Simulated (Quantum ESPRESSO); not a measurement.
## NbC (Niobocarbide): functionals and potentials for phonons

Wanted: the same phonon run on NbC (Niobocarbide) at several levels.

Calculated with Quantum ESPRESSO 7.5; DFT LDA, scalar-relativistic, plane waves, PseudoDojo norm-conserving pseudopotentials.

## (1) The starting structure

It takes space group Fm-3m (No. 225, cubic). Conventional cell: a = 4.469 Å, b = 4.469 Å, c = 4.469 Å, α = 90.00°, β = 90.00°, γ = 90.00°. Nearest to Nb lie 6 C at 2.23 Å. C has 6 Nb at 2.23 Å nearest. Farther neighbours are not listed.

## (2) A probe with smearing

A cheap run with smearing and empty bands tells whether the crystal has a gap, which decides between fixed occupations and smearing later on.

probe.in reads:

```
 &control
    calculation='scf',
    prefix='x',
    outdir='./tmp',
    pseudo_dir='./pseudo',
    tprnfor=.true.,
    tstress=.true.,
    verbosity='high',
 /
 &system
    ibrav=0,
    nat=2,
    ntyp=2,
    ecutwfc=82.0,
    occupations='smearing',
    smearing='gaussian',
    degauss=0.01,
 /
 &electrons
    conv_thr=1.0d-07,
    mixing_beta=0.7,
    electron_maxstep=100,
 /
ATOMIC_SPECIES
 Nb     92.9064  Nb.upf
 C      12.0110  C.upf
CELL_PARAMETERS angstrom
     0.000000000    2.234550000    2.234550000
     2.234550000    0.000000000    2.234550000
     2.234550000    2.234550000    0.000000000
ATOMIC_POSITIONS crystal
 Nb     0.000000000   0.000000000   0.000000000
 C      0.500000000   0.500000000   0.500000000
K_POINTS automatic
 8 8 8 0 0 0
```

Run with:

```console
OMP_NUM_THREADS=1 mpirun -n 4 pw.x -nk 4 -in probe.in > probe.out
```

The program printed:

```text
[banners, grids, parts of the stress and lines that vanish by symmetry left out]
Program PWSCF v.7.5
     Message from routine setup:
     using ibrav=0 with symmetry is DISCOURAGED, use correct ibrav instead
[...]
kinetic-energy cutoff     =      82.0000  Ry
     charge density cutoff     =     328.0000  Ry
     scf convergence threshold =      1.0E-07
[...]
Exchange-correlation= SLA  PW   NOGX NOGC
                           (   1   4   0   0   0   0   0)
[...]
48 Sym. Ops., with inversion, found
[...]
(     0          1          0      )
                  (     0          0          1      )
[...]
( -0.0000000  1.0000000  0.0000000 )
                  ( -0.0000000  0.0000000  1.0000000 )
[...]
(     1          0         -1      )
                  (     0          0         -1      )
[...]
(  0.0000000 -1.0000000 -0.0000000 )
[...]
(    -1          1          0      )
                  (     0          1         -1      )
[...]
( -1.0000000  0.0000000 -0.0000000 )
                  ( -0.0000000  1.0000000 -0.0000000 )
[...]
number of k points=    29  Gaussian smearing, width (Ry)=  0.0100
[...]
End of self-consistent calculation
[...]
the Fermi energy is    18.8059 ev
!    total energy              =    -136.84853316 Ry
[...]
convergence has been achieved in  12 iterations
[...]
atom    1 type  1   force =     0.00000000   -0.00000000    0.00000000
     atom    2 type  2   force =     0.00000000    0.00000000   -0.00000000
[...]
Total force =     0.000000     Total SCF correction =     0.000000
[...]
total   stress  (Ry/bohr**3)                   (kbar)     P=      -84.62
[...]
XML data file, charge density, pseudopotentials, collected wavefunctions

   JOB DONE.
```

Wall time 5.3 s (4 MPI ranks of Intel Xeon at 2.70GHz, shared host); 19 s of CPU time.

This step gave:

| Quantity | Value |
| --- | --- |
| volume per atom | 11.16 Å³ |
| pressure | -8.462 GPa |
| gap on the k-mesh | 0 eV |

No gap opens on this mesh, so smearing is kept; the start stands at -8.5 GPa.

## (3) Relaxing the cell and atoms

The relaxation runs at a cutoff a fifth above that of the response, since stress converges more slowly with the basis than frequencies do. Forces and stress are brought to rest with tight thresholds.

relax.in reads:

```
 &control
    calculation='vc-relax',
    prefix='x',
    outdir='./tmp',
    pseudo_dir='./pseudo',
    tprnfor=.true.,
    tstress=.true.,
    forc_conv_thr=2.0d-05,
    etot_conv_thr=1.0d-07,
    nstep=40,
 /
 &system
    ibrav=0,
    nat=2,
    ntyp=2,
    ecutwfc=98,
    occupations='smearing',
    smearing='mv',
    degauss=0.02,
 /
 &electrons
    conv_thr=1.0d-11,
    mixing_beta=0.7,
    electron_maxstep=100,
 /
 &ions
 /
 &cell
    press_conv_thr=0.2,
 /
ATOMIC_SPECIES
 Nb     92.9064  Nb.upf
 C      12.0110  C.upf
CELL_PARAMETERS angstrom
     0.000000000    2.234550000    2.234550000
     2.234550000    0.000000000    2.234550000
     2.234550000    2.234550000    0.000000000
ATOMIC_POSITIONS crystal
 Nb     0.000000000   0.000000000   0.000000000
 C      0.500000000   0.500000000   0.500000000
K_POINTS automatic
 14 14 14 0 0 0
```

Run with:

```console
OMP_NUM_THREADS=1 mpirun -n 4 pw.x -nk 4 -in relax.in > relax.out
```

The program printed:

```text
[banners, grids, parts of the stress and lines that vanish by symmetry left out]
[banner, memory and clock lines left out]
Program PWSCF v.7.5

[...]
kinetic-energy cutoff     =      98.0000  Ry
     charge density cutoff     =     392.0000  Ry
     scf convergence threshold =      1.0E-11
[...]
energy convergence thresh.=      1.0E-07
     force convergence thresh. =      2.0E-05
     press convergence thresh. =      2.0E-01
     Exchange-correlation= SLA  PW   NOGX NOGC
                           (   1   4   0   0   0   0   0)
[...]
48 Sym. Ops., with inversion, found
[...]
number of k points=   104  Marzari-Vanderbilt smearing, width (Ry)=  0.0200
[...]
End of self-consistent calculation
[...]
the Fermi energy is    18.7238 ev
!    total energy              =    -136.84897416 Ry
[...]
convergence has been achieved in  19 iterations
[...]
atom    1 type  1   force =    -0.00000000    0.00000000   -0.00000000
     atom    2 type  2   force =     0.00000000    0.00000000   -0.00000000
     Total force =     0.000000     Total SCF correction =     0.000000
[...]
total   stress  (Ry/bohr**3)                   (kbar)     P=      -84.47
[...]
number of bfgs steps    =   0
[...]
CELL_PARAMETERS (angstrom)
[...]
ATOMIC_POSITIONS (crystal)
Nb               0.0000000000       -0.0000000000        0.0000000000
C                0.5000000000        0.5000000000        0.5000000000
[...]
New effective cutoffs (rho, wfc):  403.38  100.87
[...]
End of self-consistent calculation
[...]
the Fermi energy is    19.6614 ev
!    total energy              =    -136.84968865 Ry
[...]
convergence has been achieved in   7 iterations
[...]
atom    1 type  1   force =    -0.00000000    0.00000000   -0.00000000
     atom    2 type  2   force =     0.00000000   -0.00000000    0.00000000
     Total force =     0.000000     Total SCF correction =     0.000000
[...]
total   stress  (Ry/bohr**3)                   (kbar)     P=       56.92
[...]
number of bfgs steps    =   1
[...]
CELL_PARAMETERS (angstrom)
[...]
ATOMIC_POSITIONS (crystal)
Nb               0.0000000000       -0.0000000000        0.0000000000
C                0.5000000000        0.5000000000        0.5000000000
[...]
New effective cutoffs (rho, wfc):  398.77   99.72
[...]
End of self-consistent calculation
[...]
the Fermi energy is    19.2851 ev
!    total energy              =    -136.85014608 Ry
[...]
convergence has been achieved in   9 iterations
[...]
atom    1 type  1   force =    -0.00000000   -0.00000000    0.00000000
     atom    2 type  2   force =     0.00000000    0.00000000   -0.00000000
     Total force =     0.000000     Total SCF correction =     0.000000
[...]
total   stress  (Ry/bohr**3)                   (kbar)     P=       -2.38
[...]
number of bfgs steps    =   2
[...]
CELL_PARAMETERS (angstrom)
[...]
ATOMIC_POSITIONS (crystal)
[...]
New effective cutoffs (rho, wfc):  398.96   99.76
[...]
End of self-consistent calculation
[...]
the Fermi energy is    19.3002 ev
!    total energy              =    -136.85014693 Ry
[...]
convergence has been achieved in   6 iterations
[...]
atom    1 type  1   force =     0.00000000    0.00000000   -0.00000000
     atom    2 type  2   force =     0.00000000   -0.00000000   -0.00000000
     Total force =     0.000000     Total SCF correction =     0.000000
[...]
total   stress  (Ry/bohr**3)                   (kbar)     P=       -0.06
[...]
number of bfgs steps    =   3
[...]
small trust_radius: resetting bfgs history
[...]
CELL_PARAMETERS (angstrom)
[...]
ATOMIC_POSITIONS (crystal)
[...]
New effective cutoffs (rho, wfc):  398.96   99.76
[...]
End of self-consistent calculation
[...]
the Fermi energy is    19.3009 ev
!    total energy              =    -136.85014693 Ry
[...]
convergence has been achieved in   4 iterations
[...]
atom    1 type  1   force =     0.00000000   -0.00000000    0.00000000
     atom    2 type  2   force =    -0.00000000    0.00000000   -0.00000000
     Total force =     0.000000     Total SCF correction =     0.000000
[...]
total   stress  (Ry/bohr**3)                   (kbar)     P=        0.04
[...]
bfgs converged in   5 scf cycles and   4 bfgs steps
[...]
End of BFGS Geometry Optimization
     Final enthalpy           =    -136.8501469260 Ry
     File ./tmp/x.bfgs deleted, as requested
[...]
CELL_PARAMETERS (angstrom)
[...]
ATOMIC_POSITIONS (crystal)
Nb               0.0000000000       -0.0000000000       -0.0000000000
C                0.5000000000        0.5000000000        0.5000000000
[...]
Final scf calculation at the relaxed structure.
[...]
kinetic-energy cutoff     =      98.0000  Ry
     charge density cutoff     =     392.0000  Ry
     scf convergence threshold =      1.0E-13
[...]
press convergence thresh. =      2.0E-01
     Exchange-correlation= SLA  PW   NOGX NOGC
                           (   1   4   0   0   0   0   0)
[...]
48 Sym. Ops., with inversion, found
[...]
number of k points=   104  Marzari-Vanderbilt smearing, width (Ry)=  0.0200
[...]
End of self-consistent calculation
[...]
the Fermi energy is    19.3009 ev
!    total energy              =    -136.85014276 Ry
[...]
convergence has been achieved in  22 iterations
[...]
atom    1 type  1   force =    -0.00000000   -0.00000000    0.00000000
     atom    2 type  2   force =     0.00000000    0.00000000    0.00000000
     Total force =     0.000000     Total SCF correction =     0.000000
[...]
total   stress  (Ry/bohr**3)                   (kbar)     P=        0.06
[...]
XML data file, charge density, pseudopotentials, collected wavefunctions
```

Elapsed: 2 min, on 4 MPI ranks; 7.9 min of CPU time.

The steps of the relaxation:

| step | energy less that of the first step (eV) | largest force (eV/Å) | pressure (GPa) | volume (Å³) |
| --- | --- | --- | --- | --- |
| 1 | 0.0000 | 0.0000 | -8.45 | 22.32 |
| 2 | -0.0097 | 0.0000 | 5.69 | 21.37 |
| 3 | -0.0159 | 0.0000 | -0.24 | 21.74 |
| 4 | -0.0160 | 0.0000 | -0.01 | 21.72 |
| 5 | -0.0160 | 0.0000 | 0.00 | 21.72 |
| 6 | -0.0159 | 0.0000 | 0.01 | 21.72 |

| conventional cell, symmetrised | before | after | change |
| --- | --- | --- | --- |
| a (Å) | 4.469 | 4.429 | -0.9 % |
| b (Å) | 4.469 | 4.429 | -0.9 % |
| c (Å) | 4.469 | 4.429 | -0.9 % |
| volume (Å³/atom) | 11.16 | 10.86 | -2.7 % |

Final coordinates:

```
Nb C
1.0
     0.00000    2.21463    2.21463
     2.21463    0.00000    2.21463
     2.21463    2.21463    0.00000
Nb C
1 1
Direct
  0.00000 0.00000 0.00000
  0.50000 0.50000 0.50000
```

The last row of the table of steps is pw.x's closing run on a basis chosen anew for the final cell, so its energy can jump.

This step gave:

```
volume per atom : 10.86 Å³
pressure        : 0.006000 GPa
```

The volume changes by -2.7 % from the cell with which this run began.

## (4) Ground state

The response is built on this ground state, so it is converged far tighter than an energy would need. Smearing stays on, as the first look found no gap above 0.3 eV.

scf.in reads:

```
 &control
    calculation='scf',
    prefix='x',
    outdir='./tmp',
    pseudo_dir='./pseudo',
    tprnfor=.true.,
    tstress=.true.,
 /
 &system
    ibrav=0,
    nat=2,
    ntyp=2,
    ecutwfc=82.0,
    occupations='smearing',
    smearing='mv',
    degauss=0.02,
 /
 &electrons
    conv_thr=1.0d-12,
    mixing_beta=0.7,
    electron_maxstep=100,
 /
ATOMIC_SPECIES
 Nb     92.9064  Nb.upf
 C      12.0110  C.upf
CELL_PARAMETERS angstrom
     0.000000000    2.214625765    2.214625765
     2.214625765    0.000000000    2.214625765
     2.214625765    2.214625765    0.000000000
ATOMIC_POSITIONS crystal
 Nb     0.000000000   0.000000000   0.000000000
 C      0.500000000   0.500000000   0.500000000
K_POINTS automatic
 14 14 14 0 0 0
```

Run with:

```console
OMP_NUM_THREADS=1 mpirun -n 4 pw.x -nk 4 -in scf.in > scf.out
```

The program printed:

```text
[banners, grids, parts of the stress and lines that vanish by symmetry left out]
[banner, memory and clock lines left out]
Program PWSCF v.7.5

[...]
kinetic-energy cutoff     =      82.0000  Ry
     charge density cutoff     =     328.0000  Ry
     scf convergence threshold =      1.0E-12
[...]
Exchange-correlation= SLA  PW   NOGX NOGC
                           (   1   4   0   0   0   0   0)
[...]
48 Sym. Ops., with inversion, found
[...]
number of k points=   104  Marzari-Vanderbilt smearing, width (Ry)=  0.0200
[...]
End of self-consistent calculation
[...]
the Fermi energy is    19.3009 ev
!    total energy              =    -136.85007201 Ry
[...]
convergence has been achieved in  22 iterations
[...]
atom    1 type  1   force =    -0.00000000    0.00000000   -0.00000000
     atom    2 type  2   force =     0.00000000   -0.00000000    0.00000000
     Total force =     0.000000     Total SCF correction =     0.000000
[...]
total   stress  (Ry/bohr**3)                   (kbar)     P=       -0.91
[...]
XML data file, charge density, pseudopotentials, collected wavefunctions
```

Run time: 26 s. Hardware: 4 MPI ranks; 1.7 min of CPU time.

Read from the output:

```
pressure : -0.09100 GPa
```

The cell stands at -0.091 GPa, close enough for phonons.

## (5) Linear response at Γ

At q = 0 one unit cell holds all displacements; symmetry groups them into irreducible representations that are solved one by one. With smeared occupations no response to a homogeneous field can be asked.

ph.in reads:

```
phonons
 &inputph
    prefix='x',
    outdir='./tmp',
    fildyn='g.dyn',
    tr2_ph=1.0d-18,
    alpha_mix(1)=0.4,
    nmix_ph=8,
 /
0.000000000000 0.000000000000 0.000000000000
```

Run with:

```console
OMP_NUM_THREADS=1 mpirun -n 4 ph.x -nk 4 -in ph.in > ph.out
```

The program printed:

```text
[banners, grids, parts of the stress and lines that vanish by symmetry left out]
[banner, memory and clock lines left out]
Program PHONON v.7.5

     ./tmp/x.save/

     IMPORTANT: XC functional enforced from input :
     Exchange-correlation= PW
                           (   1   4   0   0   0   0   0)
     Any further DFT definition will be discarded
     Please, verify this is what you really want

     G-vector sticks info

     Reading collected, re-writing distributed wavefunctions in ./tmp/

     Number and degeneracy of irreps per q-point
       N         xq(1)         xq(2)         xq(3)   N irreps
       1   0.000000000   0.000000000   0.000000000       2
        3   3

     Calculation of q =    0.0000000   0.0000000   0.0000000

Possibly too few bands at point    1   0.00000   0.00000   0.00000

     phonons

     bravais-lattice index     =            0
     lattice parameter (alat)  =       5.9185  a.u.
     unit-cell volume          =     146.5979 (a.u.)^3
     number of atoms/cell      =            2
     number of atomic types    =            2
     kinetic-energy cut-off    =      82.0000  Ry
     charge density cut-off    =     328.0000  Ry
     convergence threshold     =      1.0E-18
     beta                      =       0.4000
     number of iterations used =            8
     Exchange-correlation= PW
                           (   1   4   0   0   0   0   0)

     celldm(1)=    5.91853  celldm(2)=    0.00000  celldm(3)=    0.00000
     celldm(4)=    0.00000  celldm(5)=    0.00000  celldm(6)=    0.00000

     crystal axes: (cart. coord. in units of alat)
               a(1) = (  0.0000  0.7071  0.7071 )
               a(2) = (  0.7071  0.0000  0.7071 )
               a(3) = (  0.7071  0.7071  0.0000 )

     reciprocal axes: (cart. coord. in units 2 pi/alat)
               b(1) = ( -0.7071  0.7071  0.7071 )
               b(2) = (  0.7071 -0.7071  0.7071 )
               b(3) = (  0.7071  0.7071 -0.7071 )

     Atoms inside the unit cell:

     Cartesian axes

     site n.  atom      mass           positions (alat units)
        1  Nb     92.9064   tau(    1) = (    0.00000    0.00000    0.00000  )
        2  C      12.0110   tau(    2) = (    0.70711    0.70711    0.70711  )

     Computing dynamical matrix for
                    q = (   0.0000000   0.0000000   0.0000000 )

     49 Sym.Ops. (with q -> -q+G )

     G cutoff =  291.0332  (  14649 G-vectors)     FFT grid: ( 36, 36, 36)

     number of k points=   104  Marzari-Vanderbilt smearing, width (Ry)=  0.0200

     PseudoPot. # 1 for Nb read from file:
     ./pseudo/Nb.upf
     Pseudo is Norm-conserving + core correction, Zval = 13.0
     Using radial grid of 1640 points,  6 beta functions with:
                l(1) =   0
                l(2) =   0
                l(3) =   1
                l(4) =   1
                l(5) =   2
                l(6) =   2

     PseudoPot. # 2 for C  read from file:
     ./pseudo/C.upf
     Pseudo is Norm-conserving + core correction, Zval =  4.0
     Using radial grid of 1234 points,  4 beta functions with:
                l(1) =   0
                l(2) =   0
                l(3) =   1
                l(4) =   1

     Mode symmetry, O_h (m-3m)  point group:

     Atomic displacements:
     There are    2 irreducible representations

     Representation     1      3 modes -  To be done

     Representation     2      3 modes -  To be done

     Alpha used in Ewald sum =   2.8000

     Representation #   1 modes #   1   2   3

     Self-consistent Calculation
      iter #   1   av.it.:   6.4
      thresh= 1.000E-02 alpha_mix =  0.400 |ddv_scf|^2 =  2.250E-07
      iter #   2   av.it.:  11.6
      thresh= 4.744E-05 alpha_mix =  0.400 |ddv_scf|^2 =  2.497E-08
      iter #   3   av.it.:  11.9
      thresh= 1.580E-05 alpha_mix =  0.400 |ddv_scf|^2 =  4.343E-10
      iter #   4   av.it.:  12.2
      thresh= 2.084E-06 alpha_mix =  0.400 |ddv_scf|^2 =  2.285E-11
      iter #   5   av.it.:  12.2
      thresh= 4.781E-07 alpha_mix =  0.400 |ddv_scf|^2 =  1.789E-13
      iter #   6   av.it.:  12.0
      thresh= 4.229E-08 alpha_mix =  0.400 |ddv_scf|^2 =  3.101E-14
      iter #   7   av.it.:  12.4
      thresh= 1.761E-08 alpha_mix =  0.400 |ddv_scf|^2 =  4.870E-17
      iter #   8   av.it.:  12.4
      thresh= 6.979E-10 alpha_mix =  0.400 |ddv_scf|^2 =  3.295E-18
      iter #   9   av.it.:  12.5
      thresh= 1.815E-10 alpha_mix =  0.400 |ddv_scf|^2 =  4.227E-20

     End of self-consistent calculation

     Convergence has been achieved

     Representation #   2 modes #   4   5   6

     Self-consistent Calculation
      iter #   1   av.it.:   7.9
      thresh= 1.000E-02 alpha_mix =  0.400 |ddv_scf|^2 =  2.277E-06
      iter #   2   av.it.:  11.9
      thresh= 1.509E-04 alpha_mix =  0.400 |ddv_scf|^2 =  1.831E-07
      iter #   3   av.it.:  12.2
      thresh= 4.279E-05 alpha_mix =  0.400 |ddv_scf|^2 =  4.119E-09
      iter #   4   av.it.:  13.0
      thresh= 6.418E-06 alpha_mix =  0.400 |ddv_scf|^2 =  1.917E-11
      iter #   5   av.it.:  12.4
      thresh= 4.379E-07 alpha_mix =  0.400 |ddv_scf|^2 =  2.681E-12
      iter #   6   av.it.:  12.6
      thresh= 1.637E-07 alpha_mix =  0.400 |ddv_scf|^2 =  1.327E-13
      iter #   7   av.it.:  13.1
      thresh= 3.643E-08 alpha_mix =  0.400 |ddv_scf|^2 =  1.227E-16
      iter #   8   av.it.:  12.1
      thresh= 1.108E-09 alpha_mix =  0.400 |ddv_scf|^2 =  2.882E-17
      iter #   9   av.it.:  12.5
      thresh= 5.369E-10 alpha_mix =  0.400 |ddv_scf|^2 =  2.279E-19

     End of self-consistent calculation

     Convergence has been achieved

     Number of q in the star =    1
     List of q in the star:
          1   0.000000000   0.000000000   0.000000000

     Diagonalizing the dynamical matrix

     q = (    0.000000000   0.000000000   0.000000000 )

 **************************************************************************
     freq (    1) =       0.020437 [THz] =       0.681690 [cm-1]
     freq (    2) =       0.020437 [THz] =       0.681690 [cm-1]
     freq (    3) =       0.020437 [THz] =       0.681690 [cm-1]
     freq (    4) =      16.551801 [THz] =     552.108668 [cm-1]
     freq (    5) =      16.551801 [THz] =     552.108668 [cm-1]
     freq (    6) =      16.551801 [THz] =     552.108668 [cm-1]
 **************************************************************************

     Mode symmetry, O_h (m-3m)  point group:

     freq (   1-   3) =          0.7  [cm-1]   --> T_1u G_15  G_4- I
     freq (   4-   6) =        552.1  [cm-1]   --> T_1u G_15  G_4- I
```

Wall time 2.9 min (4 MPI ranks).

Read from the output:

| Quantity | Value |
| --- | --- |
| largest acoustic frequency at the zone centre before the sum rule | 0.68 cm⁻¹ |
| highest optical zone-centre mode (no LO-TO term) | 552.1 cm⁻¹ |
| lowest optical zone-centre mode | 552.1 cm⁻¹ |

The acoustic modes at Γ come out as far as 0.7 cm⁻¹ from zero, where they should vanish, a small numerical error.

(Continued in part 2 of 3.)

[Host names and launcher messages were left out of these logs when they were recorded.]

[Logs are printed without paths, hosts, clocks, repeated set-up lines and the standing remarks that a program may print on its own settings, such as how far it seeks lower states.]

[Hosts, paths, dates, database ids (printed as entryN), source tags and the programs' standing remarks are cut or masked in the printed files.]
